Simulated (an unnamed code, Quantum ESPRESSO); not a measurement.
# In2O3 (corundum): bulk modulus from a few volumes

How stiff is corundum In2O3 under hydrostatic load? Each row relaxes cell and atoms at a set pressure. The phase is followed to these pressures whether or not it stays the stable one.

Calculated with the unnamed code, PBEsol, PAW files of the set soft_1, cutoff 600 eV, Fermi–Dirac smearing 0.02 eV, k-mesh 6×6×6, no spin polarisation, no spin-orbit coupling.

Reference cell, relaxed at zero pressure with PBEsol (R-3c): a = 5.7971 Å, b = 5.7971 Å, c = 5.7971 Å, α = 56.78°, β = 56.78°, γ = 56.78°.

```
atom       x       y       z
  In  0.3574  0.3574  0.3574
  In  0.1426  0.1426  0.1426
  In  0.6426  0.6426  0.6426
  In  0.8574  0.8574  0.8574
   O  0.5458  0.9542  0.2500
   O  0.2500  0.5458  0.9542
   O  0.9542  0.2500  0.5458
   O  0.4542  0.0458  0.7500
   O  0.7500  0.4542  0.0458
   O  0.0458  0.7500  0.4542
```

| V (Å³/atom) | V/V0 | P (GPa) | E − E0 (meV/atom) |
| --- | --- | --- | --- |
| 13.0857 | 1.0262 | −4.002 | 4.3 |
| 12.0674 | 0.9463 | 10.003 | 20.4 |
| 11.7811 | 0.9239 | 14.997 | 42.7 |
| 11.5197 | 0.9034 | 19.994 | 71.2 |
| 11.0507 | 0.8666 | 29.994 | 144.0 |

V0 = 12.7516 Å³ an atom, where the residual pressure P0 is −0.003 GPa. **Question.** Fit the Birch–Murnaghan law and give the pressure and the energy at V = 12.3885 Å³ an atom, a row left out above.

With the Eulerian strain f = ½[(V0/V)^(2/3) − 1] and F = (P − P0)/[3f(1 + 2f)^(5/2)], the third-order law is the line F = B0 + (3/2) B0 (B′ − 4) f.

| f | F (GPa) |
| --- | --- |
| 0.05007 | 157.30 |
| 0.03504 | 160.60 |
| 0.02710 | 161.72 |
| 0.01873 | 162.48 |
| −0.00855 | 162.83 |

A straight line through the 5 rows: the means are 0.02448 for f and 160.99 for F, Σ(Δx)² = 0.001897 and ΣΔxΔy = −0.166, so the slope is −0.166/0.001897 = −87.481 and the intercept 160.99 − (−87.481)(0.02448) = 163.13.

Hence B0 = 163.1 GPa and B′ = 4 + (−87.5)/(1.5 × 163.1) = 3.64. For the withheld volume f = 0.00972, F = 162.28 GPa and P = 4.96 GPa. The run itself gives 4.99 GPa, so the estimate misses by 0.03 GPa; the fitted rows themselves lie up to 0.28 GPa off the law.

Integrating the same law gives E − E0 = (9/2) B0 V0 f²[1 + (B′ − 4) f] + P0(V0 − V), with 1 GPa Å³ = 6.2415 meV: 5.5 meV an atom. The run itself gives 5.5 meV, so the estimate misses by 0.0 meV, a rounding's worth.

The same fit over all rows at other levels or in other programs gives B0 = 164 GPa with PBEsol (Quantum ESPRESSO, GBRV) and 162 GPa with PBEsol (Quantum ESPRESSO, PseudoDojo).

Measured cost of this study's runs, whether or not they are used above (PBEsol, In2O3, 10 atoms, k-mesh 6×6×6), on shared hosts:

| program | run | cutoff | hardware | runs | wall time |
| --- | --- | --- | --- | --- | --- |
| unnamed code | cell relaxation | 600 eV | 4 threads of Arm Neoverse V2 | 1 | 34 s |
| unnamed code | cell relaxation and bands | 600 eV | 4 threads of Arm Neoverse V2 | 4 | 19 to 43 s each |
| unnamed code | cell relaxation and bands | 600 eV | 4 threads of Arm Neoverse V1 | 3 | 36 to 46 s each |

[Logs are printed without paths, hosts, clocks, repeated set-up lines and the standing remarks that a program may print on its own settings, such as how far it seeks lower states.]

[This study's Quantum ESPRESSO runs used version 7.5.]
